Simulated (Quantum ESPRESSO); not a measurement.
**Collinear magnetic orders of SrFeO3 with Quantum ESPRESSO**

Wanted: the moments of SrFeO3 and the energy of each order that was tried.

Calculated with Quantum ESPRESSO 7.5; LDA; plane waves with GBRV 1.5 LDA potentials, no spin-orbit coupling.

**What experiment says.**

“Neutron diffraction study of spin and charge ordering in SrFeO(3-delta)” (2012, arxiv:1207.0921) reports for SrFeO3, cubic perovskite, by single-crystal neutron diffraction (floating-zone crystal annealed at 5 kbar oxygen, 2 K): moment (ordered Fe4+ moment in helical phase I) 2.96 ± 0.012 μB.

## Step 1: The starting structure

Symmetry: Pm-3m, No. 221, cubic system. The conventional cell has a = 3.829 Å, b = 3.829 Å, c = 3.829 Å, α = 90.00°, β = 90.00°, γ = 90.00°. Nearest to Sr lie 12 O at 2.71 Å. Nearest to Fe lie 6 O at 1.91 Å. O has 2 Fe at 1.91 Å and 4 Sr at 2.71 Å nearest. Farther neighbours and most contacts between anions are not listed.

The cell comes from Materials Project 2023-11-01, a database of computed structures, and need not be the stable phase.

## Step 2: Run 1, typed as ferro +

The signs are those of the starting moments on the seeded atoms, the atoms that are given a moment.

pw.in reads:

```
&CONTROL
  calculation = 'scf'
  prefix = 'pwscf'
  outdir = './tmp'
  pseudo_dir = './pseudo'
  disk_io = 'nowf'
/
&SYSTEM
  ibrav = 0
  nat = 5
  ntyp = 3
  ecutwfc = 40
  ecutrho = 280
  nbnd = 33
  occupations = 'smearing'
  smearing = 'fd'
  degauss = 0.00367493
  nspin = 2
  starting_magnetization(1) = 0
  starting_magnetization(2) = 0.25
  starting_magnetization(3) = 0
/
&ELECTRONS
  conv_thr = 1d-08
  electron_maxstep = 150
  mixing_beta = 0.3
/
ATOMIC_SPECIES
Sr     87.6200 sr_lda_v1.uspp.F.UPF
Fe     55.8450 fe_lda_v1.5.uspp.F.UPF
O      15.9990 o_lda_v1.2.uspp.F.UPF
CELL_PARAMETERS angstrom
   3.8288137933    0.0000000000    0.0000000000
   0.0000000000    3.8288137933    0.0000000000
   0.0000000000    0.0000000000    3.8288137933
ATOMIC_POSITIONS crystal
Sr      0.0000000000    0.0000000000    0.0000000000
Fe      0.5000000000    0.5000000000    0.5000000000
O       0.0000000000    0.5000000000    0.5000000000
O       0.5000000000    0.0000000000    0.5000000000
O       0.5000000000    0.5000000000    0.0000000000
K_POINTS automatic
6 6 6 0 0 0
```

The run is started by

```console
$ OMP_NUM_THREADS=1 mpirun -n 4 pw.x -nk 4 -in pw.in > pw.out
```

The log of the run:

```text
Program PWSCF v.7.5 starts

     Message from routine setup:
     using ibrav=0 with symmetry is DISCOURAGED, use correct ibrav instead

     K-points division:     npool     =       4
     Subspace diagonalization in iterative solution of the eigenvalue problem:

     G-vector sticks info
     --------------------
     sticks:   dense  smooth     PW     G-vecs:    dense   smooth      PW
     Sum        1177     673    213                30047    13037    2301

     Using Slab Decomposition

     bravais-lattice index     =            0
     lattice parameter (alat)  =       7.2354  a.u.
     unit-cell volume          =     378.7820 (a.u.)^3
     number of atoms/cell      =            5
     number of atomic types    =            3
     number of electrons       =        44.00
     number of Kohn-Sham states=           33
     kinetic-energy cutoff     =      40.0000  Ry
     charge density cutoff     =     280.0000  Ry
     scf convergence threshold =      1.0E-08
     mixing beta               =       0.3000
     number of iterations used =            8  plain     mixing
     Exchange-correlation= SLA  PZ   NOGX NOGC
                           (   1   1   0   0   0   0   0)

     celldm(1)=   7.235409  celldm(2)=   0.000000  celldm(3)=   0.000000
     celldm(4)=   0.000000  celldm(5)=   0.000000  celldm(6)=   0.000000

     crystal axes: (cart. coord. in units of alat)
               a(1) = (   1.000000   0.000000   0.000000 )
               a(2) = (   0.000000   1.000000   0.000000 )
               a(3) = (   0.000000   0.000000   1.000000 )

     reciprocal axes: (cart. coord. in units 2 pi/alat)
               b(1) = (  1.000000  0.000000  0.000000 )
               b(2) = (  0.000000  1.000000  0.000000 )
               b(3) = (  0.000000  0.000000  1.000000 )

     PseudoPot. # 1 for Sr read from file:
     sr_lda_v1.uspp.F.UPF
     Pseudo is Ultrasoft + core correction, Zval = 10.0
     Generated by new atomic code, or converted to UPF format
     Using radial grid of  883 points,  6 beta functions with:
                l(1) =   0
                l(2) =   0
                l(3) =   1
                l(4) =   1
                l(5) =   2
                l(6) =   2
     Q(r) pseudized with  6 coefficients,  rinner =    1.400   1.400   1.400
                                                       1.400   1.400

     PseudoPot. # 2 for Fe read from file:
     fe_lda_v1.5.uspp.F.UPF
     Pseudo is Ultrasoft + core correction, Zval = 16.0
     Generated by new atomic code, or converted to UPF format
     Using radial grid of  861 points,  6 beta functions with:
                l(1) =   0
                l(2) =   0
                l(3) =   1
                l(4) =   1
                l(5) =   2
                l(6) =   2
     Q(r) pseudized with  8 coefficients,  rinner =    1.000   1.000   1.000
                                                       1.000   1.000

     PseudoPot. # 3 for O  read from file:
     o_lda_v1.2.uspp.F.UPF
     Pseudo is Ultrasoft + core correction, Zval =  6.0
     Generated by new atomic code, or converted to UPF format
     Using radial grid of  737 points,  5 beta functions with:
                l(1) =   0
                l(2) =   0
                l(3) =   1
                l(4) =   1
                l(5) =   2
     Q(r) pseudized with  8 coefficients,  rinner =    0.900   0.900   0.900
                                                       0.900   0.900

     atomic species   valence    mass     pseudopotential
     Sr               10.00    87.62000     Sr( 1.00)
     Fe               16.00    55.84500     Fe( 1.00)
     O                 6.00    15.99900     O ( 1.00)

     Starting magnetic structure
     atomic species   magnetization
     Sr              0.000
     Fe              0.250
     O               0.000

     48 Sym. Ops., with inversion, found

   Cartesian axes

     site n.     atom                  positions (alat units)
         1        Sr     tau(   1) = (   0.0000000   0.0000000   0.0000000  )
         2        Fe     tau(   2) = (   0.5000000   0.5000000   0.5000000  )
         3        O      tau(   3) = (   0.0000000   0.5000000   0.5000000  )
         4        O      tau(   4) = (   0.5000000   0.0000000   0.5000000  )
         5        O      tau(   5) = (   0.5000000   0.5000000   0.0000000  )

     number of k points=    20  Fermi-Dirac smearing, width (Ry)=  0.0037
                       cart. coord. in units 2pi/alat
        k(    1) = (   0.0000000   0.0000000   0.0000000), wk =   0.0046296
        k(    2) = (   0.0000000   0.0000000   0.1666667), wk =   0.0277778
        k(    3) = (   0.0000000   0.0000000   0.3333333), wk =   0.0277778
        k(    4) = (   0.0000000   0.0000000  -0.5000000), wk =   0.0138889
        k(    5) = (   0.0000000   0.1666667   0.1666667), wk =   0.0555556
        [... 15 further k-points ...]

     Dense  grid:    30047 G-vectors     FFT dimensions: (  40,  40,  40)

     Smooth grid:    13037 G-vectors     FFT dimensions: (  30,  30,  30)

     Check: negative core charge=   -0.000023
     Generating pointlists ...
     new r_m :   0.2917 (alat units)  2.1104 (a.u.) for type    1
     new r_m :   0.2063 (alat units)  1.4923 (a.u.) for type    2
     new r_m :   0.2063 (alat units)  1.4923 (a.u.) for type    3

     Initial potential from superposition of free atoms

     starting charge      42.9730, renormalised to      44.0000

     negative rho (up, down):  3.286E-02 3.287E-02
     Starting wfcs are   38 randomized atomic wfcs

     Self-consistent Calculation

     iteration #  1     ecut=    40.00 Ry     beta= 0.30
     Davidson diagonalization with overlap
     ethr =  1.00E-02,  avg # of iterations =  3.5

     negative rho (up, down):  3.260E-02 3.260E-02

     total energy              =    -417.42098786 Ry
     estimated scf accuracy    <       1.15256952 Ry

     total magnetization       =     3.91 Bohr mag/cell
     absolute magnetization    =     3.95 Bohr mag/cell

     iteration #  2     ecut=    40.00 Ry     beta= 0.30
     Davidson diagonalization with overlap
     ethr =  2.62E-03,  avg # of iterations =  2.0

     negative rho (up, down):  3.261E-02 3.259E-02

     total energy              =    -417.30005564 Ry
     estimated scf accuracy    <       3.71957395 Ry

     total magnetization       =     2.53 Bohr mag/cell
     absolute magnetization    =     2.54 Bohr mag/cell

     iteration #  3     ecut=    40.00 Ry     beta= 0.30
     Davidson diagonalization with overlap
     ethr =  2.62E-03,  avg # of iterations =  1.9

     negative rho (up, down):  3.275E-02 3.271E-02

     total energy              =    -417.70199953 Ry
     estimated scf accuracy    <       0.19819415 Ry

     total magnetization       =     3.65 Bohr mag/cell
     absolute magnetization    =     3.70 Bohr mag/cell

     [... further iterations left out ...]

     iteration # 10     ecut=    40.00 Ry     beta= 0.30
     Davidson diagonalization with overlap
     ethr =  2.92E-08,  avg # of iterations =  1.8

     negative rho (up, down):  3.348E-02 3.342E-02

     total energy              =    -417.71799848 Ry
     estimated scf accuracy    <       0.00000413 Ry

     total magnetization       =     3.31 Bohr mag/cell
     absolute magnetization    =     3.38 Bohr mag/cell

     iteration # 11     ecut=    40.00 Ry     beta= 0.30
     Davidson diagonalization with overlap
     ethr =  9.39E-09,  avg # of iterations =  1.9

     negative rho (up, down):  3.348E-02 3.341E-02

     total energy              =    -417.71799970 Ry
     estimated scf accuracy    <       0.00000118 Ry

     total magnetization       =     3.31 Bohr mag/cell
     absolute magnetization    =     3.38 Bohr mag/cell

     iteration # 12     ecut=    40.00 Ry     beta= 0.30
     Davidson diagonalization with overlap
     ethr =  2.69E-09,  avg # of iterations =  1.0

     negative rho (up, down):  3.348E-02 3.341E-02

     total energy              =    -417.71799973 Ry
     estimated scf accuracy    <       0.00000022 Ry

     total magnetization       =     3.31 Bohr mag/cell
     absolute magnetization    =     3.38 Bohr mag/cell

     iteration # 13     ecut=    40.00 Ry     beta= 0.30
     Davidson diagonalization with overlap
     ethr =  5.00E-10,  avg # of iterations =  2.0

     negative rho (up, down):  3.347E-02 3.341E-02

     Magnetic moment per site  (integrated on atomic sphere of radius R)
     atom   1 (R=0.292)  charge=  7.5235  magn=  0.0110
     atom   2 (R=0.206)  charge= 12.8644  magn=  2.5368
     atom   3 (R=0.206)  charge=  5.2287  magn=  0.1501
     atom   4 (R=0.206)  charge=  5.2287  magn=  0.1501
     atom   5 (R=0.206)  charge=  5.2287  magn=  0.1501

     End of self-consistent calculation

     [... lines left out ...]
     the Fermi energy is    10.6399 ev

!    total energy              =    -417.71799982 Ry
     estimated scf accuracy    <          2.1E-09 Ry
     smearing contrib. (-TS)   =      -0.00155634 Ry
     internal energy E=F+TS    =    -417.71644348 Ry

     The total energy is F=E-TS. E is the sum of the following terms:
     one-electron contribution =    -203.30846501 Ry
     hartree contribution      =     125.61317722 Ry
     xc contribution           =     -68.59008274 Ry
     ewald contribution        =    -271.43107296 Ry

     total magnetization       =     3.31 Bohr mag/cell
     absolute magnetization    =     3.37 Bohr mag/cell

     convergence has been achieved in  13 iterations

=------------------------------------------------------------------------------=
   JOB DONE.
=------------------------------------------------------------------------------=
```

The job ended after 14 s (4 MPI ranks of Arm Neoverse V1, shared host; peak memory 0.38 GiB; 55 s of CPU time).

Spin moment in the atom's sphere by atom:

```tsv
atom	spin moment in the atom's sphere (μB)
Sr1	0.01
Fe2	2.54
O3	0.15
O4	0.15
O5	0.15
```

Read from the output:

* smearing term TS: 0.02118 eV
* magnetization: 3.306 μB
* absolute magnetization: 3.375 μB
* final state: ferromagnetic

## Step 3: Run 2 (antiferro q=(0,1/2,1/2) +−)

This order needs a doubled cell of 10 atoms. The wavevector q is in fractions of the reciprocal vectors of the crystal's primitive cell, as the cells of these inputs are built from it; moments change sign between cells as cos(2π q·R).

pw.in reads:

```
&CONTROL
  calculation = 'scf'
  prefix = 'pwscf'
  outdir = './tmp'
  pseudo_dir = './pseudo'
  disk_io = 'nowf'
/
&SYSTEM
  ibrav = 0
  nat = 10
  ntyp = 4
  ecutwfc = 40
  ecutrho = 280
  nbnd = 58
  occupations = 'smearing'
  smearing = 'fd'
  degauss = 0.00367493
  nspin = 2
  starting_magnetization(1) = 0
  starting_magnetization(2) = 0.25
  starting_magnetization(3) = -0.25
  starting_magnetization(4) = 0
/
&ELECTRONS
  conv_thr = 2d-08
  electron_maxstep = 150
  mixing_beta = 0.3
/
ATOMIC_SPECIES
Sr     87.6200 sr_lda_v1.uspp.F.UPF
Fe1    55.8450 fe_lda_v1.5.uspp.F.UPF
Fe2    55.8450 fe_lda_v1.5.uspp.F.UPF
O      15.9990 o_lda_v1.2.uspp.F.UPF
CELL_PARAMETERS angstrom
   3.8288137933    0.0000000000    0.0000000000
   0.0000000000    7.6576275866    0.0000000000
   0.0000000000    3.8288137933    3.8288137933
ATOMIC_POSITIONS crystal
Sr      0.0000000000    0.0000000000    0.0000000000
Sr      0.0000000000    0.5000000000    0.0000000000
Fe1     0.5000000000    0.0000000000    0.5000000000
Fe2     0.5000000000    0.5000000000    0.5000000000
O       0.0000000000    0.0000000000    0.5000000000
O       0.0000000000    0.5000000000    0.5000000000
O       0.5000000000    0.7500000000    0.5000000000
O       0.5000000000    0.2500000000    0.5000000000
O       0.5000000000    0.2500000000    0.0000000000
O       0.5000000000    0.7500000000    0.0000000000
K_POINTS automatic
6 3 6 0 0 0
```

The log of the run:

```text
[banner, memory and clock lines left out]
Program PWSCF v.7.5 starts

     Message from routine setup:
     using ibrav=0 with symmetry is DISCOURAGED, use correct ibrav instead

     bravais-lattice index     =            0
     lattice parameter (alat)  =       7.2354  a.u.
     unit-cell volume          =     757.5640 (a.u.)^3
     number of atoms/cell      =           10
     number of atomic types    =            4
     number of electrons       =        88.00
     number of Kohn-Sham states=           58
     kinetic-energy cutoff     =      40.0000  Ry
     charge density cutoff     =     280.0000  Ry
     scf convergence threshold =      2.0E-08
     mixing beta               =       0.3000
     number of iterations used =            8  plain     mixing
     Exchange-correlation= SLA  PZ   NOGX NOGC
                           (   1   1   0   0   0   0   0)

     celldm(1)=   7.235409  celldm(2)=   0.000000  celldm(3)=   0.000000
     celldm(4)=   0.000000  celldm(5)=   0.000000  celldm(6)=   0.000000

     crystal axes: (cart. coord. in units of alat)
               a(1) = (   1.000000   0.000000   0.000000 )
               a(2) = (   0.000000   2.000000   0.000000 )
               a(3) = (   0.000000   1.000000   1.000000 )

     reciprocal axes: (cart. coord. in units 2 pi/alat)
               b(1) = (  1.000000  0.000000  0.000000 )
               b(2) = (  0.000000  0.500000 -0.500000 )
               b(3) = (  0.000000  0.000000  1.000000 )

     PseudoPot. # 1 for Sr read from file:
     sr_lda_v1.uspp.F.UPF
     Pseudo is Ultrasoft + core correction, Zval = 10.0

     PseudoPot. # 2 for Fe read from file:
     fe_lda_v1.5.uspp.F.UPF
     Pseudo is Ultrasoft + core correction, Zval = 16.0

     PseudoPot. # 3 for Fe read from file:
     fe_lda_v1.5.uspp.F.UPF
     Pseudo is Ultrasoft + core correction, Zval = 16.0

     PseudoPot. # 4 for O  read from file:
     o_lda_v1.2.uspp.F.UPF
     Pseudo is Ultrasoft + core correction, Zval =  6.0

     atomic species   valence    mass     pseudopotential
     Sr               10.00    87.62000     Sr( 1.00)
     Fe1              16.00    55.84500     Fe( 1.00)
     Fe2              16.00    55.84500     Fe( 1.00)
     O                 6.00    15.99900     O ( 1.00)

     Starting magnetic structure
     atomic species   magnetization
     Sr              0.000
     Fe1             0.250
     Fe2            -0.250
     O               0.000

     16 Sym. Ops., with inversion, found ( 8 have fractional translation)

   Cartesian axes

     site n.     atom                  positions (alat units)
         1        Sr     tau(   1) = (   0.0000000   0.0000000   0.0000000  )
         2        Sr     tau(   2) = (   0.0000000   1.0000000   0.0000000  )
         3        Fe1    tau(   3) = (   0.5000000   0.5000000   0.5000000  )
         4        Fe2    tau(   4) = (   0.5000000   1.5000000   0.5000000  )
         5        O      tau(   5) = (   0.0000000   0.5000000   0.5000000  )
         6        O      tau(   6) = (   0.0000000   1.5000000   0.5000000  )
         7        O      tau(   7) = (   0.5000000   2.0000000   0.5000000  )
         8        O      tau(   8) = (   0.5000000   1.0000000   0.5000000  )
         9        O      tau(   9) = (   0.5000000   0.5000000   0.0000000  )
        10        O      tau(  10) = (   0.5000000   1.5000000   0.0000000  )

     number of k points=    24  Fermi-Dirac smearing, width (Ry)=  0.0037
                       cart. coord. in units 2pi/alat
        k(    1) = (   0.0000000   0.0000000   0.0000000), wk =   0.0092593
        k(    2) = (   0.0000000   0.0000000   0.1666667), wk =   0.0370370
        k(    3) = (   0.0000000   0.0000000   0.3333333), wk =   0.0370370
        k(    4) = (   0.0000000   0.0000000  -0.5000000), wk =   0.0092593
        k(    5) = (   0.0000000   0.1666667  -0.1666667), wk =   0.0370370
        [... 19 further k-points ...]

     Dense  grid:    59991 G-vectors     FFT dimensions: (  40,  80,  60)

     Smooth grid:    25957 G-vectors     FFT dimensions: (  30,  60,  45)

     Check: negative core charge=   -0.000023
     Generating pointlists ...
     new r_m :   0.2917 (alat units)  2.1104 (a.u.) for type    1
     new r_m :   0.2063 (alat units)  1.4923 (a.u.) for type    2
     new r_m :   0.2063 (alat units)  1.4923 (a.u.) for type    3
     new r_m :   0.2063 (alat units)  1.4923 (a.u.) for type    4

     Initial potential from superposition of free atoms

     starting charge      85.9459, renormalised to      88.0000

     negative rho (up, down):  6.558E-02 6.558E-02
     Starting wfcs are   76 randomized atomic wfcs

     Self-consistent Calculation

     iteration #  1     ecut=    40.00 Ry     beta= 0.30
     Davidson diagonalization with overlap
     ethr =  1.00E-02,  avg # of iterations =  2.0

     negative rho (up, down):  6.503E-02 6.503E-02

     total energy              =    -834.83630822 Ry
     estimated scf accuracy    <       2.26725260 Ry

     total magnetization       =     0.00 Bohr mag/cell
     absolute magnetization    =     7.23 Bohr mag/cell

     iteration #  2     ecut=    40.00 Ry     beta= 0.30
     Davidson diagonalization with overlap
     ethr =  2.58E-03,  avg # of iterations =  2.0

     negative rho (up, down):  6.502E-02 6.502E-02

     total energy              =    -834.53044072 Ry
     estimated scf accuracy    <       7.90448245 Ry

     total magnetization       =     0.00 Bohr mag/cell
     absolute magnetization    =     3.79 Bohr mag/cell

     [... further iterations left out ...]

     iteration # 16     ecut=    40.00 Ry     beta= 0.30
     Davidson diagonalization with overlap
     ethr =  2.32E-11,  avg # of iterations =  2.0

     negative rho (up, down):  6.656E-02 6.656E-02

     total energy              =    -835.41329045 Ry
     estimated scf accuracy    <       0.00000002 Ry

     total magnetization       =    -0.00 Bohr mag/cell
     absolute magnetization    =     6.31 Bohr mag/cell

     iteration # 17     ecut=    40.00 Ry     beta= 0.30
     Davidson diagonalization with overlap
     ethr =  2.32E-11,  avg # of iterations =  2.0

     negative rho (up, down):  6.656E-02 6.656E-02

     Magnetic moment per site  (integrated on atomic sphere of radius R)
     atom   1 (R=0.292)  charge=  7.5236  magn= -0.0000
     atom   2 (R=0.292)  charge=  7.5236  magn= -0.0000
     atom   3 (R=0.206)  charge= 12.8601  magn=  2.6564
     atom   4 (R=0.206)  charge= 12.8602  magn= -2.6564
     atom   5 (R=0.206)  charge=  5.2362  magn=  0.1475
     atom   6 (R=0.206)  charge=  5.2362  magn= -0.1475
     atom   7 (R=0.206)  charge=  5.2295  magn= -0.0000
     atom   8 (R=0.206)  charge=  5.2295  magn= -0.0000
     atom   9 (R=0.206)  charge=  5.2296  magn= -0.0000
     atom  10 (R=0.206)  charge=  5.2296  magn= -0.0000

     End of self-consistent calculation

     [... lines left out ...]
     the Fermi energy is    10.9192 ev

!    total energy              =    -835.41329045 Ry
     estimated scf accuracy    <          2.3E-09 Ry
     smearing contrib. (-TS)   =      -0.00219763 Ry
     internal energy E=F+TS    =    -835.41109282 Ry

     The total energy is F=E-TS. E is the sum of the following terms:
     one-electron contribution =    -406.61015878 Ry
     hartree contribution      =     251.28089462 Ry
     xc contribution           =    -137.21968275 Ry
     ewald contribution        =    -542.86214591 Ry

     total magnetization       =     0.00 Bohr mag/cell
     absolute magnetization    =     6.31 Bohr mag/cell

     convergence has been achieved in  17 iterations
```

Run time: 98 s. Hardware: 4 MPI ranks; peak memory 0.79 GiB.

Spin moment in the atom's sphere by atom:

```tsv
atom	spin moment in the atom's sphere (μB)
Sr1	0.00
Sr2	0.00
Fe3	2.66
Fe4	-2.66
O5	0.15
O6	-0.15
O7	0.00
O8	0.00
O9	0.00
O10	0.00
```

This step gave:

```yaml
smearing_term_ts: 0.02990 eV
magnetization: 0 μB
absolute_magnetization: 6.312 μB
final_state: antiferromagnetic
```

(Continued in part 2 of 2.)

[Logs and program files are shortened in this print: banners, set-up blocks, solver, clock and traceback lines can be left out without a mark of their own.]

[Logs are printed without paths, hosts, clocks, repeated set-up lines and the standing remarks that a program may print on its own settings, such as how far it seeks lower states.]

[Hosts, paths, dates, database ids (printed as entryN), source tags and the programs' standing remarks are cut or masked in the printed files.]

[Where a cell is said to come from a database of computed structures, the database is the Materials Project.]
